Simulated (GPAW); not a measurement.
# PbSe (Clausthalite): converging an optical spectrum

Which mesh, basis and number of bands does the spectrum of PbSe (Clausthalite) need?

Calculated with GPAW 26.7.0; DFT, PBE, plane-wave PAW (GPAW data sets), scalar-relativistic, RPA, optical limit.

### Step 1. The structure

The structure is cubic, space group Fm-3m (No. 225). Conventional cell: a = 6.121 Å, b = 6.121 Å, c = 6.121 Å, α = 90.00°, β = 90.00°, γ = 90.00°. Pb has 6 Se at 3.06 Å nearest. Nearest to Se lie 6 Pb at 3.06 Å. Farther neighbours and most contacts between anions are not listed.

### Step 2. Ground state

First the ground state: is it a metal or has it a gap?

Input file gs.py:

```python
from ase import Atoms
from ase.dft.bandgap import bandgap
from gpaw import GPAW, PW, FermiDirac

atoms = Atoms(['Pb', 'Se'],
              cell=[[0.000000000000, 3.060650000000, 3.060650000000],
                    [3.060650000000, 0.000000000000, 3.060650000000],
                    [3.060650000000, 3.060650000000, 0.000000000000]],
              scaled_positions=[[0.000000000000, 0.000000000000, 0.000000000000],
                                [0.500000000000, 0.500000000000, 0.500000000000]],
              pbc=[True, True, True])
atoms.calc = GPAW(mode=PW(500), xc='PBE', kpts={'size': (6, 6, 6), 'gamma': True},
                  occupations=FermiDirac(0.05), maxiter=150, txt='gs.txt')
print('energy (eV)', atoms.get_potential_energy())
print('Fermi level (eV)', atoms.calc.get_fermi_level())
print('valence electrons', atoms.calc.get_number_of_electrons())
print('gap (eV)', bandgap(atoms.calc, output=None)[0])
print('direct gap (eV)', bandgap(atoms.calc, direct=True, output=None)[0])
atoms.calc.write('gs.gpw')
```

The run is started by

```bash
OMP_NUM_THREADS=1 python gs.py
```

Numbers of over 12 decimals in the logs are rounded to 6 here.

Output:

```text
__  _  _
 | _ |_)|_||  |
 |__||  | ||/\| - 26.7.0

Versions:
  Python: 3.12.14
  ASE:    3.29.0
  Numpy:  2.5.5
  Scipy:  1.18.1
  Libxc:  7.0.0

Input parameters:
  mode=PW(ecut=500.0),
  kpts=MonkhorstPack(size=(6, 6, 6), gamma=True),
  maxiter=150,
  occupations=Occupations(name='fermi-dirac', width=0.05, fixmagmom=False),
  xc=XC(name='PBE')

Diagonalizing LCAO Hamiltonian
Converting LCAO to pw mode

[...]
|          2 |       -10.720 |     2.000 |
|          3 |       -10.720 |     2.000 |
[...]
|         11 |        10.792 |     0.000 |
|         12 |        10.792 |     0.000 |

Gap: 0.244 eV
Transition (v -> c):
  (s=0, k=15, n=9, [0.50, 0.50, 0.50]) -> (s=0, k=15, n=10, [0.50, 0.50, 0.50])
No difference between direct/indirect transitions

--- standard output ---
energy (eV) -8.396356
Fermi level (eV) 6.261444
valence electrons 20.0
gap (eV) 0.243829
direct gap (eV) 0.243829
[key lines of the parts left out:]
Converged in 8 steps
Free energy:      -8.396874
dipole moment: (-25.873335, -25.873335, -25.873335)  # |e|*Ang
```

It took 5.5 s on 1 thread of Arm Neoverse V2, shared host; peak memory 0.16 GiB.

There is a gap, 0.24 eV on this mesh (points off the mesh can give less), so no carriers' term is needed.

### Step 3. Bands for the response

At the fixed density, many empty bands are solved on the mesh of the response, since the spectrum sums over them.

Input file nscf.py:

```python
from ase.dft.bandgap import bandgap
from gpaw import GPAW, FermiDirac

calc = GPAW('gs.gpw').fixed_density(kpts={'size': (10, 10, 10), 'gamma': True}, nbands=62, convergence={'bands': 56},
                                    occupations=FermiDirac(0.001), txt='nscf.txt')
print('gap (eV)', bandgap(calc, output=None)[0])
print('direct gap (eV)', bandgap(calc, direct=True, output=None)[0])
print('top band over the Fermi level (eV)', min(calc.get_eigenvalues(kpt=k)[55] for k in range(len(calc.get_ibz_k_points()))) - calc.get_fermi_level())
calc.write('full.gpw', mode='all')
```

The run is started by

```bash
OMP_NUM_THREADS=1 python nscf.py
```

Output:

```text
Diagonalizing LCAO Hamiltonian
Converting LCAO to pw mode
convergence criteria:
- Maximum integral of absolute [eigenst]ate change: 4e-08 eV^2 / valence electron
maximum number of iterations: 150

SCF iterations
|iter     |      energy | eigst |  dens |
|iter:   1||             | +3.93 |       |
|iter:   2||             | +2.68 |       |
|iter:   3||             | +1.60 |       |
[...]
|iter:  12||             | -6.66 |       |
|iter:  13||             | -7.13 |       |
|iter:  14||             | -7.50c|       |
SCF steps: 14
  __  _  _
 | _ |_)|_||  |
 |__||  | ||/\| - 26.7.0

Versions:
  Python: 3.12.14
  ASE:    3.29.0
  Numpy:  2.5.5
  Scipy:  1.18.1
  Libxc:  7.0.0

Input parameters:
  mode=PW(ecut=500.0),
  convergence={'bands': 56},
  gpts=array([24, 24, 24]),
  kpts=MonkhorstPack(size=(10, 10, 10), gamma=True),
  maxiter=150,
  nbands=62,
  occupations=Occupations(name='fermi-dirac', width=0.001, fixmagmom=False),
  parallel={},
  xc=XC(name='PBE')

--- standard output ---
gap (eV) 0.243829
direct gap (eV) 0.243829
top band over the Fermi level (eV) 39.399797
```

Wall time 95 s (1 thread); peak memory 0.25 GiB.

### Step 4. Dielectric function, RPA

Transitions between filled and empty bands, summed over the zone, give the optical response, so mesh, band count and broadening shape it.

The induced potential is part of this response.

Input file df.py:

```python
from gpaw.response.df import DielectricFunction

df = DielectricFunction('full.gpw', frequencies={'type': 'nonlinear', 'domega0': 0.03, 'omega2': 8},
                        ecut=60,
                        eta=0.15,
                        nbands=56,
                        txt='df.txt')
for direction in ['x']:
    df.get_dielectric_function(xc='RPA', direction=direction, filename=f'df_{direction}.csv')
```

The run is started by

```bash
OMP_NUM_THREADS=1 python df.py
```

Output:

```text
Using integrator: PointIntegrator
NonLinearFrequencyDescriptor(from 0.000 to 61.537 eV, 491 points)
Nonperiodic BCs:  [False False False]
Using integrator: PointIntegrator
NonLinearFrequencyDescriptor(from 0.000 to 61.537 eV, 491 points)
Nonperiodic BCs:  [False False False]

Calculating chi0 body with:
    Ground state adapter containing:
    Number of spins: 1
    Number of kpoints: 1000
    Number of irreducible kpoints: 47
    Number of completely occupied states: 10
    Number of partially occupied states: 10

    Linear response parametrization:
    q_c: [0.0, 0.0, 0.0]
[...]
Calculating chi0 optical extensions with:
    Ground state adapter containing:
    Number of spins: 1
    Number of kpoints: 1000
    Number of irreducible kpoints: 47
    Number of completely occupied states: 10
    Number of partially occupied states: 10

    Linear response parametrization:
    Number of frequency points: 491
    Planewave cutoff: 60.0
    Number of bands: 56
    Number of planewaves: 59
    Broadening (eta): 0.15
Integrating chi0 head and wings.

Symmetries of q_c:
    Direct symmetries (Uq -> q): 48
    Indirect symmetries (TUq -> q): 0
In total 48 allowed symmetries.

47 groups of equivalent kpoints. 95.3% reduction.

Integral kind: spectral function wings
```

The job ended after 13 s (1 thread; peak memory 0.33 GiB).

Sum at mesh points, not converged in k; values under the direct gap are tails of Lorentzian lines. The Im ε, E ∥ x by photon energy; read off at these points:

photon energy (eV), Im ε, E ∥ x and a bar:
```
     0.00        0.0 
     0.24        7.9 #####
     0.50        2.6 ##
     1.00        3.6 ##
     1.50       11.2 #######
     2.00       21.3 #############
     2.39       50.2 ##############################
     2.50       43.5 ##########################
     3.00       16.5 ##########
     3.50       17.5 ##########
     4.00        7.0 ####
     4.50        5.0 ###
     5.00        3.5 ##
     5.50        3.0 ##
     6.00        2.4 #
     6.50        2.4 #
     7.00        2.6 ##
     7.50        2.3 #
     8.00        2.8 ##
     8.50        2.5 #
     9.00        2.0 #
     9.50        1.6 #
    10.00        1.7 #
    10.50        1.3 #
    11.00        1.3 #
    11.50        1.2 #
    12.00        1.1 #
    12.50        1.0 #
    13.00        1.0 #
    13.50        0.8 
    14.00        0.6 
    14.50        0.5
```

The most distinct maxima of the Im ε, E ∥ x lie at 0.24 and 2.39 eV, the highest at 2.39 eV. 

### Step 5. K-mesh of the sum at mesh points

A plain sum over mesh points converges slowly, because sharp features of the joint density of states are sampled at few places.

Changes to df.py since step 4:

```diff
@@ -5,3 +5,3 @@
                         eta=0.15,
-                        nbands=56,
+                        nbands=39,
                         txt='df.txt')
```

Each run of this series follows a band step on its own mesh, and only the first axis is run.

| k-mesh of the sum at mesh points | electronic dielectric constant ε∞, mean over x, y and z (by symmetry where fewer were run) | against the last (%) | curve against the last (%) | time | memory (GiB) |
| --- | --- | --- | --- | --- | --- |
| 4×4×4 | 133.8 | +387.55 | 66.0 | 19 s | 0.31 |
| 5×5×5 | 17.67 | -35.60 | 22.8 | 22 s | 0.31 |
| 7×7×7 | 19.39 | -29.32 | 20.0 | 40 s | 0.31 |
| 10×10×10 | 27.43 | +0.00 | 0.0 | 1.8 min | 0.33 |

The curve's departure is the area between Im ε of a run and of the last, over the area under the last, as far as both reach. Times are for 1 thread of Arm Neoverse V2, shared host, the bands' step included.

The Im ε has structure finer than the step of the table below, so its rows give means over 0.5 eV, whole bins alone (the curve runs from 0 to 15.0 eV). Peaks (eV: height): 4×4×4 0.27: 115, 1.70: 62.1, 2.94: 40.0; 7×7×7 1.38: 18.4, 2.51: 49.6; 10×10×10 0.24: 8.00, 2.39: 50.3.

The runs together. Im ε against photon energy; means over each step:

| photon energy (eV) | 4×4×4 | 7×7×7 | 10×10×10 |
| --- | --- | --- | --- |
| 0.5 | 45.8 | 0.760 | 3.56 |
| 1.0 | 7.54 | 4.15 | 4.43 |
| 1.5 | 34.3 | 12.1 | 10.9 |
| 2.0 | 27.5 | 15.1 | 21.8 |
| 2.5 | 19.9 | 40.8 | 39.1 |
| 3.0 | 33.1 | 21.2 | 18.4 |
| 3.5 | 10.7 | 14.5 | 16.8 |
| 4.0 | 11.0 | 7.57 | 8.13 |
| 4.5 | 5.13 | 5.66 | 5.07 |
| 5.0 | 2.61 | 3.33 | 3.65 |
| 5.5 | 3.23 | 3.63 | 3.05 |
| 6.0 | 2.58 | 2.47 | 2.47 |
| 6.5 | 1.54 | 2.08 | 2.41 |
| 7.0 | 2.63 | 2.36 | 2.44 |
| 7.5 | 2.25 | 2.24 | 2.42 |
| 8.0 | 2.70 | 3.27 | 2.77 |
| 8.5 | 2.94 | 2.20 | 2.38 |
| 9.0 | 1.65 | 1.81 | 1.97 |
| 9.5 | 2.33 | 1.62 | 1.64 |
| 10.0 | 1.68 | 1.69 | 1.60 |
| 10.5 | 1.19 | 1.28 | 1.30 |
| 11.0 | 0.830 | 1.30 | 1.26 |
| 11.5 | 0.882 | 1.09 | 1.14 |
| 12.0 | 1.21 | 1.03 | 1.07 |
| 12.5 | 1.05 | 1.12 | 0.957 |
| 13.0 | 0.927 | 0.950 | 0.996 |
| 13.5 | 0.920 | 0.686 | 0.787 |
| 14.0 | 0.673 | 0.654 | 0.559 |
| 14.5 | 0.563 | 0.549 | 0.474 |

The last two runs still differ by 29.3 %, so the k-mesh of the sum at mesh points isn't converged to 1 % within this series. The curve still moves by 20 % between the last two runs.

### Step 6. Number of bands

Each empty band adds transitions at higher energy and a little to the static response.

Changes to df.py since step 5:

```diff
@@ -5,3 +5,3 @@
                         eta=0.15,
-                        nbands=39,
+                        nbands=14,
                         txt='df.txt')
```

The other runs of the series differ from it in this setting alone.

| number of bands | electronic dielectric constant ε∞, mean over x, y and z (by symmetry where fewer were run) | against the last (%) | time | memory (GiB) |
| --- | --- | --- | --- | --- |
| 14 bands | 27.19 | -0.90 | 99 s | 0.3 |
| 17 bands | 27.3 | -0.50 | 99 s | 0.31 |
| 24 bands | 27.34 | -0.34 | 1.7 min | 0.31 |
| 38 bands | 27.4 | -0.12 | 1.7 min | 0.32 |
| 56 bands | 27.43 | +0.00 | 1.8 min | 0.33 |

Times are for 1 thread of Arm Neoverse V2, shared host, the bands' step included.

The runs together. Table of Im ε by photon energy; read off at these points:

| photon energy (eV) | 14 bands | 24 bands | 56 bands |
| --- | --- | --- | --- |
| 0.00 | 0 | 0 | 0 |
| 0.10 | 3.18 | 3.19 | 3.19 |
| 0.20 | 7.06 | 7.08 | 7.09 |
| 0.24 | 7.92 | 7.93 | 7.95 |
| 0.30 | 7.20 | 7.20 | 7.21 |
| 0.40 | 4.21 | 4.21 | 4.21 |
| 0.50 | 2.56 | 2.56 | 2.57 |
| 0.60 | 1.95 | 1.95 | 1.96 |
| 0.70 | 1.83 | 1.83 | 1.84 |
| 0.80 | 2.02 | 2.02 | 2.03 |
| 0.90 | 2.54 | 2.54 | 2.55 |
| 1.00 | 3.58 | 3.59 | 3.62 |
| 1.10 | 5.62 | 5.64 | 5.68 |
| 1.20 | 8.17 | 8.19 | 8.24 |
| 1.30 | 9.52 | 9.52 | 9.58 |
| 1.40 | 10.9 | 10.8 | 10.9 |
| 1.50 | 11.1 | 11.1 | 11.2 |
| 1.60 | 11.2 | 11.2 | 11.2 |
| 1.70 | 11.5 | 11.5 | 11.6 |
| 1.80 | 12.5 | 12.5 | 12.6 |
| 1.90 | 16.0 | 16.1 | 16.2 |
| 2.00 | 21.0 | 21.1 | 21.3 |
| 2.10 | 24.4 | 24.5 | 24.7 |
| 2.20 | 33.2 | 33.4 | 33.8 |
| 2.30 | 45.0 | 45.3 | 45.7 |
| 2.40 | 49.8 | 49.9 | 50.1 |
| 2.50 | 43.6 | 43.5 | 43.5 |
| 2.60 | 32.9 | 32.8 | 32.8 |
| 2.70 | 24.2 | 24.2 | 24.1 |
| 2.80 | 20.7 | 20.6 | 20.6 |
| 2.90 | 17.9 | 17.9 | 17.9 |
| 3.00 | 16.4 | 16.4 | 16.5 |
| 3.10 | 17.8 | 17.9 | 18.0 |
| 3.20 | 18.8 | 18.8 | 18.9 |
| 3.30 | 18.0 | 18.0 | 18.1 |
| 3.40 | 17.4 | 17.4 | 17.5 |
| 3.50 | 17.5 | 17.5 | 17.5 |
| 3.60 | 16.7 | 16.5 | 16.5 |
| 3.70 | 15.0 | 14.7 | 14.7 |
| 3.80 | 12.6 | 12.2 | 12.1 |
| 3.90 | 9.32 | 9.02 | 8.99 |
| 4.00 | 7.23 | 7.01 | 6.99 |
| 4.10 | 6.45 | 6.28 | 6.28 |
| 4.20 | 6.31 | 6.14 | 6.14 |
| 4.30 | 5.76 | 5.60 | 5.61 |
| 4.40 | 5.21 | 5.06 | 5.08 |
| 4.50 | 5.13 | 4.98 | 4.99 |
| 4.60 | 5.25 | 5.06 | 5.07 |
| 4.70 | 4.88 | 4.63 | 4.63 |
| 4.80 | 4.23 | 4.01 | 4.01 |

Even the cheapest run, 14 bands, lies within 1 % of the last.

### Step 7. Local-field cutoff

This series holds local fields. The dielectric matrix grows with this cutoff, and its cost grows faster.

Input file df.py:

```python
from gpaw.response.df import DielectricFunction

df = DielectricFunction('full.gpw', frequencies={'type': 'nonlinear', 'domega0': 0.03, 'omega2': 8},
                        ecut=10,
                        eta=0.15,
                        nbands=56,
                        txt='df.txt')
for direction in ['x']:
    df.get_dielectric_function(xc='RPA', direction=direction, filename=f'df_{direction}.csv')
```

The other runs of the series differ from it in this setting alone.

| local-field cutoff | electronic dielectric constant ε∞, mean over x, y and z (by symmetry where fewer were run) | against the last (%) | curve against the last (%) | time | memory (GiB) |
| --- | --- | --- | --- | --- | --- |
| 10 eV | 29.2 | +6.95 | 11.2 | 1.8 min | 0.25 |
| 20 eV | 28.17 | +3.16 | 4.3 | 1.8 min | 0.26 |
| 40 eV | 28.13 | +3.04 | 4.3 | 1.8 min | 0.26 |
| 60 eV | 27.43 | +0.48 | 0.6 | 1.8 min | 0.33 |
| 100 eV | 27.31 | +0.02 | 0.0 | 1.9 min | 0.67 |
| 150 eV | 27.3 | +0.00 | 0.0 | 2.1 min | 1.7 |

Times are for 1 thread of Arm Neoverse V2, shared host, the bands' step included.

The runs together. Table of Im ε by photon energy; read off at these points:

| photon energy (eV) | 10 eV | 60 eV | 150 eV |
| --- | --- | --- | --- |
| 0.00 | 0 | 0 | 0 |
| 0.24 | 8.06 | 7.95 | 7.93 |
| 0.50 | 2.64 | 2.57 | 2.56 |
| 1.00 | 3.90 | 3.62 | 3.58 |
| 1.50 | 11.9 | 11.2 | 11.0 |
| 2.00 | 24.1 | 21.3 | 21.0 |
| 2.36 | 54.9 | 49.7 | 49.1 |
| 2.39 | 54.7 | 50.2 | 49.8 |
| 2.50 | 45.2 | 43.5 | 43.4 |
| 3.00 | 17.8 | 16.5 | 16.4 |
| 3.50 | 18.5 | 17.5 | 17.5 |
| 4.00 | 6.97 | 6.99 | 7.05 |
| 4.50 | 5.28 | 4.99 | 5.02 |
| 5.00 | 3.76 | 3.52 | 3.54 |
| 5.50 | 3.30 | 3.05 | 3.07 |
| 6.00 | 2.76 | 2.40 | 2.41 |
| 6.50 | 2.87 | 2.36 | 2.37 |
| 7.00 | 3.41 | 2.64 | 2.64 |
| 7.50 | 3.40 | 2.33 | 2.33 |
| 8.00 | 3.85 | 2.80 | 2.80 |
| 8.50 | 3.19 | 2.50 | 2.50 |
| 9.00 | 2.58 | 1.98 | 1.98 |
| 9.50 | 2.27 | 1.58 | 1.58 |
| 10.00 | 2.07 | 1.70 | 1.70 |
| 10.50 | 1.79 | 1.32 | 1.32 |
| 11.00 | 1.62 | 1.29 | 1.30 |
| 11.50 | 1.50 | 1.16 | 1.16 |
| 12.00 | 1.15 | 1.05 | 1.05 |
| 12.50 | 0.977 | 0.953 | 0.955 |
| 13.00 | 0.877 | 1.04 | 1.05 |
| 13.50 | 0.595 | 0.824 | 0.829 |
| 14.00 | 0.531 | 0.571 | 0.574 |
| 14.50 | 0.479 | 0.475 | 0.477 |

From 60 eV on, the result stays within 1 % of the last run, at 87 % of its time. The whole curve is within 5 % from 20 eV on. The first run holds no local fields at all, since the cutoff lies under the shortest reciprocal vector.

### Step 8. What came out

* k-mesh of the sum at mesh points: not converged (27.43, 1.8 min)
* number of bands: 14 bands (27.19, 99 s)
* local-field cutoff: 60 eV (27.43, 1.8 min)

What this shows: Settings that hold the static response within 1 %: local-field cutoff: 60 eV; number of bands: 14 bands. Not converged here: k-mesh of the sum at mesh points. The static response is most sensitive to the k-mesh of the sum at mesh points, where the cheapest run is off by 387.6 %. For the whole curve within 5 %: local-field cutoff: 20 eV. Converging each setting alone doesn't prove that they hold together. Convergence concerns the numerics only. Excitons and phonon-assisted transitions are missing; PBE gaps are as a rule too small, which pulls the onset down and ε∞ up, while the missing spin-orbit coupling works the other way with such heavy atoms. Spin-orbit coupling is left out although heavy atoms are present. The gap is small and seen on the mesh alone; bands may touch between the points, and no carriers' term was added. In the base run the sum runs over mesh points 0.18 Å⁻¹ apart with no interpolation, so peaks are partly noise of the mesh; over so small a direct gap single mesh points weigh heavily, so ε∞, n and their changes from run to run can be far off.

[Machine, clock and banner lines and Python warnings are left out of the logs.]

[Logs are printed without paths, hosts, clocks, repeated set-up lines and the standing remarks that a program may print on its own settings, such as how far it seeks lower states.]

[Hosts, paths, dates, database ids (printed as entryN), source tags and the programs' standing remarks are cut or masked in the printed files.]
